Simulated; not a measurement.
# Optical spectrum of HfTeO (model structure), level by level

Aim: to see which settings the spectrum of HfTeO (model structure) depends on, and what each costs. The structure is a model built here, which may or may not match a known phase.

Calculated with an electronic-structure code; DFT, PBE, plane-wave PAW, default files, scalar-relativistic, independent-particle optical response without local fields.

**1. Set-up**

The cell holds 3 atoms: 1 Hf, 1 Te and 1 O. Cell: a = 3.495 Å, b = 3.495 Å, c = 29.552 Å, α = 90.0°, β = 90.0°, γ = 120.0°. All S replaced by O in a single layer of HfTeS. Vacuum lies along c. The height across the vacuum is the one that the program set for its solve, not the one typed.

**2. Relaxation**

The structure was built or cut out here, so it is relaxed before any spectrum is computed.

This step: DFT, PBE, plane-wave PAW, default files, scalar-relativistic, relaxation.

The input, input.yaml:

```yaml
crystal:
  lattice:
    - [3.49499977, 0.0, 0.0]
    - [-1.74749989, 3.02675858, 0.0]
    - [0.0, 0.0, 19.13981469]
  atoms:
    - { symbol: Hf, position: [0.33333333, 0.66666667, 0.48583828] }
    - { symbol: Te, position: [0.0, 0.0, 0.57513553] }
    - { symbol: O, position: [0.66666667, 0.33333333, 0.42486447] }
  periodic: [true, true, false]
kpoints:
  mp_grid: { grid: [7, 7, 1] }
scf:
  occupations: { method: fermi_dirac, width: 0.05 }
hamiltonian:
  xc: pbe
  pseudopotentials: { kind: paw }
output:
  forces: true
  stress: true
relax:
  f_tol: 0.02
  max_steps: 50
  cell: {}
```

The run is started by

```sh
dft run input.yaml --threads 4 --pin off --max-ram 8192MiB --backend cpu --events-out ev --progress --plain --runs-dir out
```

Numbers of over 12 decimals in the logs are rounded to 6 here.

Output:

```text
[...]
F+E_penalty+E_count = -23271.68870409 eV   max|allowed force component| = 1.799e-3 eV/Å   (the final SCF, on the basis selected at the relaxed cell)
  cell:  # Å, volume = 320.4079 Å³
    - [3.538266, 2.922487754741554e-9, 0]
    - [-1.769133, 3.064228, 0]
    - [0, 0, 29.552320]
  atoms:
    - { symbol: Hf, position: [0.333333, 0.666667, 0.306454] }
    - { symbol: Te, position: [6.562413849477793e-19, 1.3124827717732155e-18, 0.374589] }
    - { symbol: O, position: [0.666667, 0.333333, 0.281274] }
[key lines of the parts left out:]
SCF converged after 6 iterations
Free energy (F): -23271.688704 eV
Fermi energy:    -3.058357 eV
P = ½ c Tr σ = 0.0021 N/m
```

Elapsed: 11 s, on 4 threads of Intel Xeon Platinum 8559C (Emerald Rapids), shared host; peak memory 0.68 GiB.

With the open boundary the program solves in a cell lengthened to 29.6 Å along the normal; volumes below are of that cell.

Step by step:

```csv
step,energy less that of the first step (eV),largest force component (eV/Å),volume (Å³)
1,0.0000,7.5703,312.62
2,-1.2628,1.1295,314.58
3,-1.3345,0.2000,320.19
4,-1.3364,0.0353,319.79
5,-1.3364,0.0055,320.13
6*,-1.3390,0.0056,320.13
7,-1.3390,0.0018,320.41
8*,-1.3390,0.0018,320.41
```

Relaxation steps marked * repeat the geometry before them on a plane-wave basis chosen anew for their cell, so energy and pressure can jump there.

The run keeps the 6 symmetry operations that it works with, so distortions that break them were not tested.

```csv
cell as run,before,after,change
a (Å),3.495,3.538,+1.2 %
b (Å),3.495,3.538,+1.2 %
```

The atoms that moved most (Å, along periodic axes as changes of fractional coordinates times the final cell, across vacuum about the mean position):

```csv
atom,dx,dy,dz,length
Hf1,0.000,0.000,-0.242,0.242
O3,0.000,0.000,0.180,0.180
Te2,0.000,0.000,0.062,0.062
```

Final coordinates:

```xyz
3
Lattice="3.5383 0.0000 0.0000 -1.7691 3.0642 0.0000 0.0000 0.0000 29.5523" Properties=species:S:1:pos:R:3
Hf    0.0000    2.0428    9.0564
Te    0.0000    0.0000   11.0700
O     1.7691    1.0214    8.3123
```

The relaxation ends with a largest force component of 0.0018 eV/Å.

**3. Spectrum**

With the density converged, the vertical transitions are summed over the zone.

This step: DFT, PBE, plane-wave PAW, default files, scalar-relativistic, independent-particle optical response without local fields.

The input, input.yaml:

```yaml
crystal:
  lattice:
    - [3.5382660649, 2.9e-09, 0.0]
    - [-1.769133035, 3.0642282961, 0.0]
    - [0.0, 0.0, 29.5523204833]
  atoms:
    - { symbol: Hf, position: [0.3333333333, 0.6666666667, 0.3064536626] }
    - { symbol: Te, position: [0.0, 0.0, 0.3745886291] }
    - { symbol: O, position: [0.6666666667, 0.3333333333, 0.2812736575] }
  periodic: [true, true, false]
kpoints:
  mp_grid: { grid: [10, 10, 1] }
scf:
  occupations: { method: fermi_dirac, width: 0.05 }
hamiltonian:
  xc: pbe
  pseudopotentials: { kind: paw }
output:
  optics:
    e_range: [0, 15]
    de: 0.05
    sigma: 0.15
    drude_damping: 0.1
    nscf_kmesh: { grid: [24, 24, 1] }
    bands: { spectra_wanted_up_to: 15 }
```

Output:

```text
[...]
Crystal: 3 atoms, lattice volume = 320.408 Å³
Basis set: ecut = 420 eV, 6225 PW (Γ)
Bands: 29, of which v1, the nominal top of the filled ones, is band 24 counted from 1 (23 counted from 0)
[...]
k-points: 14 of 100 (time reversal used)
[...]
SCF 1 converged in 13 iterations: F = -23271.694949 eV  dr2 = 8.72e-13
[...]
SCF converged after 13 iterations
Free energy (F): -23271.694949 eV
[...]
Fermi energy:    -3.084142 eV
[...]
(head of the table of spectra)
# intraband_term = drude
# n_periodic_directions = 2
# eps1_interband_at_0(xx yy zz xy xz yz) = 12.076469 12.076469 2.393826 0.000000 0.000000 0.000000
# eps1_interband_at_0_completed(xx yy zz) = 12.093800 12.093800 2.412349
# k_sum = mesh_cells
# eps2_relative_error = 0.0018
# drude_weight_relative_error = 0.0098
# eps1_interband_at_0_relative_error = 0.0040
# f_sum_interband_n_eff(xx yy zz) = 24.530756 24.530756 24.301938
# f_sum_interband_n_eff_momentum_only(xx yy zz) = 18.498510 18.498510 18.378623
# fermi_ev = -3.091320
# fermi_mp_grid = 24 24 1
# fermi_mp_shift = 0 0 0
# occupation_method = fermi_dirac
# smearing_width_ev = 5e-2
# drude_damping_ev = 1e-1
# drude_plasma_energy_squared_ev2(xx yy zz xy xz yz) = 0.855286 0.855286 0.000000 -0.000000 0.000000 0.000000
# drude_plasma_energy_ev(xx yy zz) = 0.924817 0.924817 0.000000
# f_sum_intraband_n_eff(xx yy zz) = 0.198747 0.198747 0.000000
# f_sum_n_eff(xx yy zz) = 24.729503 24.729503 24.301938 of n_electrons = 48.000000
```

It took 87 s on 4 threads; peak memory 2.6 GiB; 5.4 min of CPU time.

Read-outs, printed or worked out from the files:

* strongest absorbance peak: 6.510 eV
* peak absorbance: 19.73 %
* bands summed: 102
* spectra valid up to: 21.88 eV
* program's estimate of the k-sum error in Im epsilon: 0.18 %
* electrons in the f-sum: 24.73

The absorbance of the free sheet, E ∥ x or y has structure finer than the step of the table below, so its rows give means over 0.5 eV, whole bins alone (the curve runs from 0.3 to 15 eV). Peaks (eV: height): 1.85: 8.88, 3.30: 10.2, 4.50: 8.73, 6.50: 19.7, 7.25: 16.7, 9.50: 12.8.

Absorbance of the free sheet, E ∥ x or y against photon energy; means over each step:

photon energy (eV), absorbance of the free sheet, E ∥ x or y (%) and a bar from the least value:
```
      1.0        5.5 #####
      1.5        7.4 #########
      2.0        6.9 ########
      2.5        5.3 #####
      3.0        6.6 #######
      3.5        6.6 ########
      4.0        3.3 
      4.5        6.5 #######
      5.0        6.3 #######
      5.5        6.2 #######
      6.0        9.1 #############
      6.5       16.7 ##############################
      7.0       15.0 ##########################
      7.5       14.2 #########################
      8.0       14.0 ########################
      8.5       11.0 #################
      9.0        7.9 ##########
      9.5       11.4 ##################
     10.0        9.3 ##############
     10.5        7.9 ##########
     11.0        5.7 #####
     11.5        4.5 ###
     12.0        3.8 #
     12.5        4.3 ##
     13.0        4.0 ##
     13.5        3.8 #
     14.0        4.8 ###
     14.5        3.9 #
```

**4. Sum at the mesh points, 24×24×1**

Without k·p interpolation the sum runs over the mesh points alone, as most programs do it; it is cheaper and noisier.

Changes to input.yaml since step 3:

```diff
@@ -24,2 +24,3 @@
     nscf_kmesh: { grid: [24, 24, 1] }
+    kdotp_interpolation: "off"
     bands: { spectra_wanted_up_to: 15 }
```

Output:

```text
[...]
Crystal: 3 atoms, lattice volume = 320.408 Å³
Basis set: ecut = 420 eV, 6225 PW (Γ)
Bands: 29, of which v1, the nominal top of the filled ones, is band 24 counted from 1 (23 counted from 0)
[...]
k-points: 14 of 100 (time reversal used)
[...]
SCF 1 converged in 13 iterations: F = -23271.694949 eV  dr2 = 8.72e-13
[...]
SCF converged after 13 iterations
Free energy (F): -23271.694949 eV
[...]
Fermi energy:    -3.084142 eV
[...]
(head of the table of spectra)
# intraband_term = drude
# n_periodic_directions = 2
[...]
# eps1_interband_at_0_completed(xx yy zz) = 12.022521 12.022521 2.412558
# k_sum = mesh_points (output.optics.kdotp_interpolation: off)
# f_sum_interband_n_eff(xx yy zz) = 24.548080 24.548080 24.314772
# f_sum_interband_n_eff_momentum_only(xx yy zz) = 18.497049 18.497049 18.377845
# fermi_ev = -3.092982
# fermi_mp_grid = 24 24 1
# fermi_mp_shift = 0 0 0
# occupation_method = fermi_dirac
# smearing_width_ev = 5e-2
# intraband_participation_number = 8.788017 of 576 mesh points
# intraband_mesh_spread = 0.960274
# drude_damping_ev = 1e-1
[...]
# drude_plasma_energy_ev(xx yy zz) = 1.029277 1.029277 0.000000
# intraband_mesh_error_estimate(xx yy zz lowest highest) = +0.170298 +0.170298 none +0.170298 +0.170298
# f_sum_intraband_n_eff(xx yy zz) = 0.246180 0.246180 0.000000
# f_sum_n_eff(xx yy zz) = 24.794261 24.794261 24.314772 of n_electrons = 48.000000
```

It took 52 s on 4 threads; peak memory 2.1 GiB; 3.4 min of CPU time.

Numbers from this step:

* spectra valid up to: 22.19 eV
* electrons in the f-sum: 24.79

The sum runs over mesh points 0.09 Å⁻¹ apart with no interpolation, so peaks are partly noise of the mesh, and the Drude plasma energy, a sum over the Fermi surface, isn't converged.

The absorbance of the free sheet has structure finer than the step of the table below, so its rows give means over 0.5 eV, whole bins alone (the curve runs from 0.3 to 15 eV). Peaks (eV: height): base run 1.85: 8.88, 3.30: 10.2, 4.50: 8.73, 6.50: 19.7, 7.25: 16.7, 9.50: 12.8; sum at the mesh points, 24×24×1 1.85: 8.79, 3.30: 10.6, 4.45: 8.93, 6.50: 19.3, 7.30: 17.1, 7.90: 14.8, 9.45: 13.1.

The runs together. Table of absorbance of the free sheet by photon energy; means over each step:

```csv
photon energy (eV),base run (%),"sum at the mesh points, 24×24×1 (%)"
1.0,5.48,5.55
1.5,7.39,7.36
2.0,6.94,6.89
2.5,5.29,5.33
3.0,6.58,6.55
3.5,6.63,6.69
4.0,3.26,3.24
4.5,6.51,6.50
5.0,6.35,6.37
5.5,6.19,6.19
6.0,9.10,9.12
6.5,16.7,16.6
7.0,15.0,15.0
7.5,14.2,14.3
8.0,14.0,13.9
8.5,11.0,11.0
9.0,7.92,7.88
9.5,11.4,11.5
10.0,9.29,9.30
10.5,7.94,7.96
11.0,5.65,5.68
11.5,4.51,4.35
12.0,3.80,4.04
12.5,4.29,4.09
13.0,3.99,4.08
13.5,3.80,3.79
14.0,4.82,4.77
14.5,3.91,3.96
```

**5. Norm-conserving files**

Norm-conserving potentials need a higher cutoff and treat the core region otherwise than PAW, so they check the potentials.

This step: DFT, PBE, plane waves, norm-conserving files, scalar-relativistic, independent-particle optical response without local fields.

Changes to input.yaml since step 4:

```diff
@@ -16,3 +16,3 @@
   xc: pbe
-  pseudopotentials: { kind: paw }
+  pseudopotentials: { kind: nc }
 output:
@@ -24,3 +24,2 @@
     nscf_kmesh: { grid: [24, 24, 1] }
-    kdotp_interpolation: "off"
     bands: { spectra_wanted_up_to: 15 }
```

Output:

```text
[...]
Crystal: 3 atoms, lattice volume = 320.408 Å³
Basis set: ecut = 1240 eV, 31759 PW (Γ)
Bands: 21, of which v1, the nominal top of the filled ones, is band 17 counted from 1 (16 counted from 0)
[...]
k-points: 14 of 100 (time reversal used)
[...]
SCF 1 converged in 10 iterations: F = -4965.797729 eV  dr2 = 9.53e-9
[...]
SCF converged after 10 iterations
Free energy (F): -4965.797729 eV
[...]
Fermi energy:    -3.077708 eV
[...]
(head of the table of spectra)
# intraband_term = drude
# n_periodic_directions = 2
[...]
# eps1_interband_at_0_completed(xx yy zz) = 12.057366 12.057366 2.398934
# k_sum = mesh_cells
# eps2_relative_error = 0.0018
# drude_weight_relative_error = 0.0105
# eps1_interband_at_0_relative_error = 0.0037
# f_sum_interband_n_eff(xx yy zz) = 23.954370 23.954370 23.739461
# f_sum_interband_n_eff_momentum_only(xx yy zz) = 25.149027 25.149027 24.889669
# fermi_ev = -3.085507
# fermi_mp_grid = 24 24 1
# fermi_mp_shift = 0 0 0
# occupation_method = fermi_dirac
# smearing_width_ev = 5e-2
# drude_damping_ev = 1e-1
[...]
# drude_plasma_energy_ev(xx yy zz) = 0.918084 0.918084 0.000000
# f_sum_intraband_n_eff(xx yy zz) = 0.195863 0.195863 0.000000
# f_sum_n_eff(xx yy zz) = 24.150233 24.150233 23.739461 of n_electrons = 34.000000
```

Run time: 7.7 min. Hardware: 4 threads; peak memory 6.4 GiB.

Read-outs, printed or worked out from the files:

* strongest absorbance peak: 6.513 eV
* peak absorbance: 19.57 %
* bands summed: 96
* spectra valid up to: 22.10 eV
* electrons in the f-sum: 24.15

The absorbance of the free sheet has structure finer than the step of the table below, so its rows give means over 0.5 eV, whole bins alone (the curve runs from 0.3 to 15 eV). Peaks (eV: height): base run 1.85: 8.88, 3.30: 10.2, 4.50: 8.73, 6.50: 19.7, 7.25: 16.7, 9.50: 12.8; norm-conserving files 1.85: 8.85, 3.30: 10.1, 4.50: 8.85, 6.50: 19.5, 7.25: 16.6, 9.50: 12.9.

The runs together. The absorbance of the free sheet by photon energy; means over each step:

```csv
photon energy (eV),base run (%),norm-conserving files (%)
1.0,5.48,5.45
1.5,7.39,7.37
2.0,6.94,6.94
2.5,5.29,5.26
3.0,6.58,6.48
3.5,6.63,6.72
4.0,3.26,3.24
4.5,6.51,6.53
5.0,6.35,6.33
5.5,6.19,6.25
6.0,9.10,8.99
6.5,16.7,16.5
7.0,15.0,15.0
7.5,14.2,14.3
8.0,14.0,14.0
8.5,11.0,11.1
9.0,7.92,7.99
9.5,11.4,11.4
10.0,9.29,9.27
10.5,7.94,7.97
11.0,5.65,5.67
11.5,4.51,4.51
12.0,3.80,3.82
12.5,4.29,4.32
13.0,3.99,4.03
13.5,3.80,3.85
14.0,4.82,3.99
14.5,3.91,3.64
```

The strongest peak stays at 6.51 eV, at 5.3 times the base run's time.

**6. Results**

- strongest absorbance peak: 6.51 eV
- peak absorbance: 19.7 %

In words: In the base run the highest peak of the absorbance, the carriers’ rise at the lowest energies apart, is 19.7 % of normally incident light, at 6.51 eV (E ∥ x, up to 15 eV). The carriers' damping of 0.1 eV is typed, not computed; it shapes the response at the lowest energies. The run has no spin polarisation; magnetic order or correlation, untested here, could change the spectrum. Spin-orbit coupling is left out although heavy atoms are present. In the base run the cell is 29.6 Å high, and the in-plane polarisability is (ε − 1) times that height over 4π; a run in another cell uses its own height. Bands touch or overlap by little at this level, so the carriers are few and their weight hangs on smearing, mesh and functional. The Fermi-Dirac width of 0.05 eV acts as an electron temperature of 580 K in the carriers' term.

[Logs are printed without paths, hosts, clocks, repeated set-up lines and the standing remarks that a program may print on its own settings, such as how far it seeks lower states.]

[Hosts, paths, dates, database ids (printed as entryN), source tags and the programs' standing remarks are cut or masked in the printed files.]
